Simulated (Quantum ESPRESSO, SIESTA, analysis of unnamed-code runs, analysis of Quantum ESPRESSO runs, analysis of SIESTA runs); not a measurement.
# Levels of V_Si in SiC (F-43m), rung by rung (SIESTA and Quantum ESPRESSO), part 2 of 2

We place the charge-transition levels of V_Si in SiC (F-43m) with atom-centred orbitals, then repeat the energies at other levels of method to see what holds. Model: a cell of 54 host atoms with 1 Si taken out.

SIESTA and Quantum ESPRESSO ; SIESTA numerical-orbital DFT, PBEsol, DZP basis, PseudoDojo 0.4.1 potentials converted to PSML; charged supercells in a uniform background, point-charge correction with alignment at far sites.

So far. Step 3 (Relaxing each charge state): Against the host's sites the lattice moves most at charge +2 (0.27 Å); the smallest move among the states is 0.11 Å. Step 4 (Corrections and levels): So at this level: (+2/+1) at -0.49 eV (0.01 without the correction), (+1/0) at 0.08 eV (0.25 without the correction), (0/−1) at 1.13 eV (0.94 without the correction) and (−1/−2) at 1.47 eV (0.90 without the correction), in a gap of 1.23 eV.

## (5) SIESTA, PBEsol, DZP, energy shift 0.02 Ry, with orbitals at the vacancy, 2×2×2

The orbitals' energy shift goes from 0.005 to 0.02 Ry on the same structures. A larger shift confines the orbitals more: the run is cheaper, and the tails that carry anions and vacancy electrons are cut.

defect.fdf reads:

```
SystemName                      Si26C27
SystemLabel                     defect
NumberOfSpecies                 3
NumberOfAtoms                   54
%block ChemicalSpeciesLabel
  1   14 Si
  2    6 C
  3  -14 Si_ghost
%endblock ChemicalSpeciesLabel
LatticeConstant                 1.0 Ang
%block LatticeVectors
     0.000003000     6.564408000     6.564408000
     6.564408000     0.000003000     6.564408000
     6.564408000     6.564408000     0.000003000
%endblock LatticeVectors
AtomicCoordinatesFormat         Fractional
%block AtomicCoordinatesAndAtomicSpecies
     0.000359363    -0.001268965    -0.000889189  1
     0.083286623     0.082815598     0.082919796  2
     0.000621915    -0.000798778     0.333681194  1
[... 2 atom lines left out ...]
     0.083289441     0.083206723     0.749569173  2
[... 12 atom lines left out ...]
     0.334746257    -0.000781487    -0.001376667  1
[... 11 atom lines left out ...]
     0.333711967     0.668318988    -0.005785520  1
[... 3 atom lines left out ...]
     0.420074341     0.755165945     0.754323218  2
     0.666244466    -0.000391124    -0.001275286  1
[... 16 atom lines left out ...]
     0.750933044     0.748879392     0.748518659  2
     0.333334400     0.666667733     0.666667733  3
%endblock AtomicCoordinatesAndAtomicSpecies
%block kgrid.MonkhorstPack
    2   0   0  0.50
    0   2   0  0.50
    0   0   2  0.50
%endblock kgrid.MonkhorstPack
XC.Functional                   GGA
XC.Authors                      PBEsol
PAO.BasisSize                   DZP
PAO.EnergyShift                 0.02 Ry
Mesh.Cutoff                     300 Ry
NetCharge                       -2.0
OccupationFunction              FD
ElectronicTemperature           0.01 eV
MaxSCFIterations                150
SCF.MustConverge                true
SCF.Mixer.Method                Pulay
SCF.Mixer.Weight                0.2
SCF.Mixer.History               10
SCF.DM.Tolerance                1.0e-4
SCF.H.Tolerance                 1.0e-3 eV
WriteForces                     true
Charge.Mulliken                 end
SaveRho                         true
SaveElectrostaticPotential      true
Charge.Hirshfeld                end
Charge.Voronoi                  end
```

Command:

```sh
> OMP_NUM_THREADS=1 siesta defect.fdf > defect.out
```

On the kept structures the largest force at this level is 0.18 eV/Å, so they are not at rest here, and a relaxation would lower the states by unlike amounts.

At charge −2 (moment 0 μB), 0 (moment 4 μB), +1 and 0 (moment 2 μB) filled and empty levels, counted over both spins and all k-points, touch or overlap: the last carrier shares a level or a band, or the held moment keeps an electron of one spin above an empty level of the other.

By state, in eV; the first energy still holds the atoms taken out or put in:

| charge | moment (μB) | energy over the host, electrons at the valence top | point-charge term | potential shift at far sites | its spread | correction |
| --- | --- | --- | --- | --- | --- | --- |
| −2 | 0 | 124.628 | 0.964 | 0.064 | 0.103 | 0.837 |
| −2 | 2 | 124.369 | 0.964 | 0.063 | 0.100 | 0.838 |
| −1 | 3 | 123.546 | 0.241 | 0.015 | 0.073 | 0.227 |
| 0 | 0 | 122.655 | 0.000 | - | - | 0.000 |
| 0 | 2 | 122.951 | 0.000 | - | - | 0.000 |
| 0 | 4 | 123.749 | 0.000 | - | - | 0.000 |
| +1 | 1 | 122.455 | 0.241 | -0.113 | 0.026 | 0.128 |
| +2 | 0 | 122.487 | 0.964 | -0.188 | 0.013 | 0.589 |

Against the first level the gap goes from 1.23 to 1.17 eV, and the level that moves most, (−1/−2), from 1.47 to 1.43 eV.

## (6) Quantum ESPRESSO, plane waves, PBEsol, 2×2×2

The same functional and the same PseudoDojo potentials in plane waves, on the same structures: what changes is the basis alone.

pw.in reads:

```
&CONTROL
  calculation = 'scf'
  prefix = 'pwscf'
  outdir = './tmp'
  pseudo_dir = './pseudo'
  tprnfor = .true.
  disk_io = 'low'
/
&SYSTEM
  ibrav = 0
  nat = 53
  ntyp = 2
  ecutwfc = 82
  nbnd = 111
  occupations = 'smearing'
  smearing = 'fd'
  degauss = 0.00073499
  tot_charge = -2
  nosym = .true.
/
&ELECTRONS
  conv_thr = 5d-08
  electron_maxstep = 100
  mixing_beta = 0.5
/
ATOMIC_SPECIES
Si    28.0850 Si.upf
C     12.0110 C.upf
CELL_PARAMETERS angstrom
   0.0000030000    6.5644080000    6.5644080000
   6.5644080000    0.0000030000    6.5644080000
   6.5644080000    6.5644080000    0.0000030000
ATOMIC_POSITIONS crystal
Si     0.0003593628   -0.0012689646   -0.0008891891
C      0.0832866233    0.0828155981    0.0829197965
[... 2 atom lines left out ...]
Si     0.0040747793   -0.0056142938    0.6671540683
[... 12 atom lines left out ...]
C      0.0694162126    0.7531663773    0.7553135636
[... 11 atom lines left out ...]
C      0.4211854138    0.4012420983    0.7535337378
[... 3 atom lines left out ...]
C      0.4214222968    0.7547563918    0.4023322193
C      0.4200743412    0.7551659451    0.7543232183
[... 16 atom lines left out ...]
Si     0.6599710873    0.6685455125    0.6679768395
C      0.7509330438    0.7488793923    0.7485186590
K_POINTS automatic
2 2 2 1 1 1
```

pp_potential.in reads:

```
&INPUTPP
  prefix = 'pwscf'
  outdir = './tmp'
  filplot = 'potential.dat'
  plot_num = 11
/
&PLOT
  nfile = 1
  filepp(1) = 'potential.dat'
  iflag = 3
  output_format = 6
  fileout = 'potential.cube'
/
```

Command:

```sh
> OMP_NUM_THREADS=1 pw.x -in pw.in > pw.out
> OMP_NUM_THREADS=1 pp.x -in pp_potential.in > pp_potential.out
```

On the kept structures the largest force at this level is 0.32 eV/Å, so they are not at rest here, and a relaxation would lower the states by unlike amounts.

At charge −2 (moment 0 μB), 0 (moment 4 μB), +1 and 0 (moment 2 μB) filled and empty levels, counted over both spins and all k-points, touch or overlap: the last carrier shares a level or a band, or the held moment keeps an electron of one spin above an empty level of the other.

By state, in eV; the first energy still holds the atoms taken out or put in:

| charge | moment (μB) | energy over the host, electrons at the valence top | point-charge term | potential shift at far sites | its spread | correction |
| --- | --- | --- | --- | --- | --- | --- |
| −2 | 0 | 124.129 | 0.964 | -0.293 | 0.099 | 1.551 |
| −2 | 2 | 123.862 | 0.964 | -0.293 | 0.096 | 1.550 |
| −1 | 3 | 123.389 | 0.241 | -0.341 | 0.070 | 0.582 |
| 0 | 0 | 122.867 | 0.000 | - | - | 0.000 |
| 0 | 2 | 123.155 | 0.000 | - | - | 0.000 |
| 0 | 4 | 123.924 | 0.000 | - | - | 0.000 |
| +1 | 1 | 123.012 | 0.241 | -0.469 | 0.025 | -0.228 |
| +2 | 0 | 123.389 | 0.964 | -0.544 | 0.012 | -0.124 |

Against the first level the gap goes from 1.23 to 1.25 eV, and the level that moves most, (−1/−2), from 1.47 to 1.44 eV.

## (7) Side by side

Gap and levels in eV, each above its own valence top:

| level of method | gap | (+2/+1) | (+1/0) | (0/−1) | (−1/−2) | runs |
| --- | --- | --- | --- | --- | --- | --- |
| SIESTA, PBEsol, DZP, energy shift 0.005 Ry, with orbitals at the vacancy, 2×2×2 | 1.23 | -0.49 | 0.08 | 1.13 | 1.47 | relaxations |
| SIESTA, PBEsol, DZP, energy shift 0.02 Ry, with orbitals at the vacancy, 2×2×2 | 1.17 | -0.49 | 0.07 | 1.12 | 1.43 | single points |
| Quantum ESPRESSO, plane waves, PBEsol, 2×2×2 | 1.25 | -0.48 | 0.08 | 1.10 | 1.44 | single points |

Values below zero or above the gap of their row lie outside the gap.

Formation energies in eV with the Fermi level at the valence top and the elements as references, each run at its own level:

| level of method | +2 | +1 | 0 | −1 | −2 |
| --- | --- | --- | --- | --- | --- |
| SIESTA, PBEsol, DZP, energy shift 0.005 Ry, with orbitals at the vacancy, 2×2×2 | 8.12 | 7.62 | 7.71 | 8.84 | 10.31 |
| SIESTA, PBEsol, DZP, energy shift 0.02 Ry, with orbitals at the vacancy, 2×2×2 | 8.11 | 7.61 | 7.69 | 8.80 | 10.24 |

## (8) Outcome

```
gap of the host (SIESTA, PBEsol)                                                                                                            : 1.23 eV
largest difference in a level, orbitals against plane waves                                                                                 : 0.03 eV
difference in the gap, orbitals less plane waves                                                                                            : -0.02 eV
largest shift of a level that keeps clear of the band edges, SIESTA, PBEsol, DZP, energy shift 0.02 Ry, with orbitals at the vacancy, 2×2×2 : 0.01 eV
level (plus 1/0), SIESTA, PBEsol, DZP, energy shift 0.005 Ry, with orbitals at the vacancy, 2×2×2                                           : 0.08 eV above the valence top
level (0/minus 1), SIESTA, PBEsol, DZP, energy shift 0.005 Ry, with orbitals at the vacancy, 2×2×2                                          : 1.13 eV above the valence top
```

**Reading.** At the level trusted most (SIESTA, PBEsol, DZP, energy shift 0.005 Ry, with orbitals at the vacancy, 2×2×2) the charge changes at 0.08 eV (+1/0) and 1.13 eV (0/−1) above the valence top, in a gap of 1.23 eV. (+1/0) and (0/−1) lie within 0.15 eV of a band edge, so whether the charge beyond is stable at all is within the error of the correction. Orbitals and plane waves agree on the levels within 0.03 eV ((−1/−2) differs most) and on the gap within 0.02 eV, so the orbital basis serves for these levels. Going to PBEsol, DZP, energy shift 0.02 Ry, with orbitals at the vacancy, 2×2×2 moves the levels that keep clear of the band edges by at most 0.01 eV. Of the charges placed (−2, −1, 0, +1 and +2), the lowest changes at 0.08 eV (+1/0) and 1.13 eV (0/−1) above the valence top, in a gap of 1.23 eV. (+2/+1) and (−1/−2) reach a band edge before or after the correction; the carrier may then sit in a band, where the point-charge correction doesn't apply and the value depends on how these k-points fill the band, which is not corrected here. Not obtained: charge −1 with moment 1 μB (not converged). Only the charges −2, −1, 0, +1 and +2 were placed; others may be stable too. At charge +2 the vacancy holds an even number of holes and only the unpolarised state was obtained; holes with parallel spins can lie lower, which would move the levels next to it. Keep in mind: PBEsol makes the gap too small and tends to spread out bound carriers.

[Logs are printed without paths, hosts, clocks, repeated set-up lines and the standing remarks that a program may print on its own settings, such as how far it seeks lower states.]

[Hosts, paths, dates, database ids (printed as entryN), source tags and the programs' standing remarks are cut or masked in the printed files.]

[For some hosts the program warned that the k-mesh of the response run may be too coarse for force constants and the static dielectric constant; such warnings are not shown here.]

[Charge tables in the logs are Mulliken or Hirshfeld populations, whose sizes and signs can differ; where basis functions stand at a vacancy, SIESTA counts their charge against the missing atom's valence.]

[In relaxation paths of CP2K, step 0 can be the structure after the first move, since the trajectory file begins there, and the last row can be the final structure solved once more.]

[This study's Quantum ESPRESSO runs used version 7.5.]
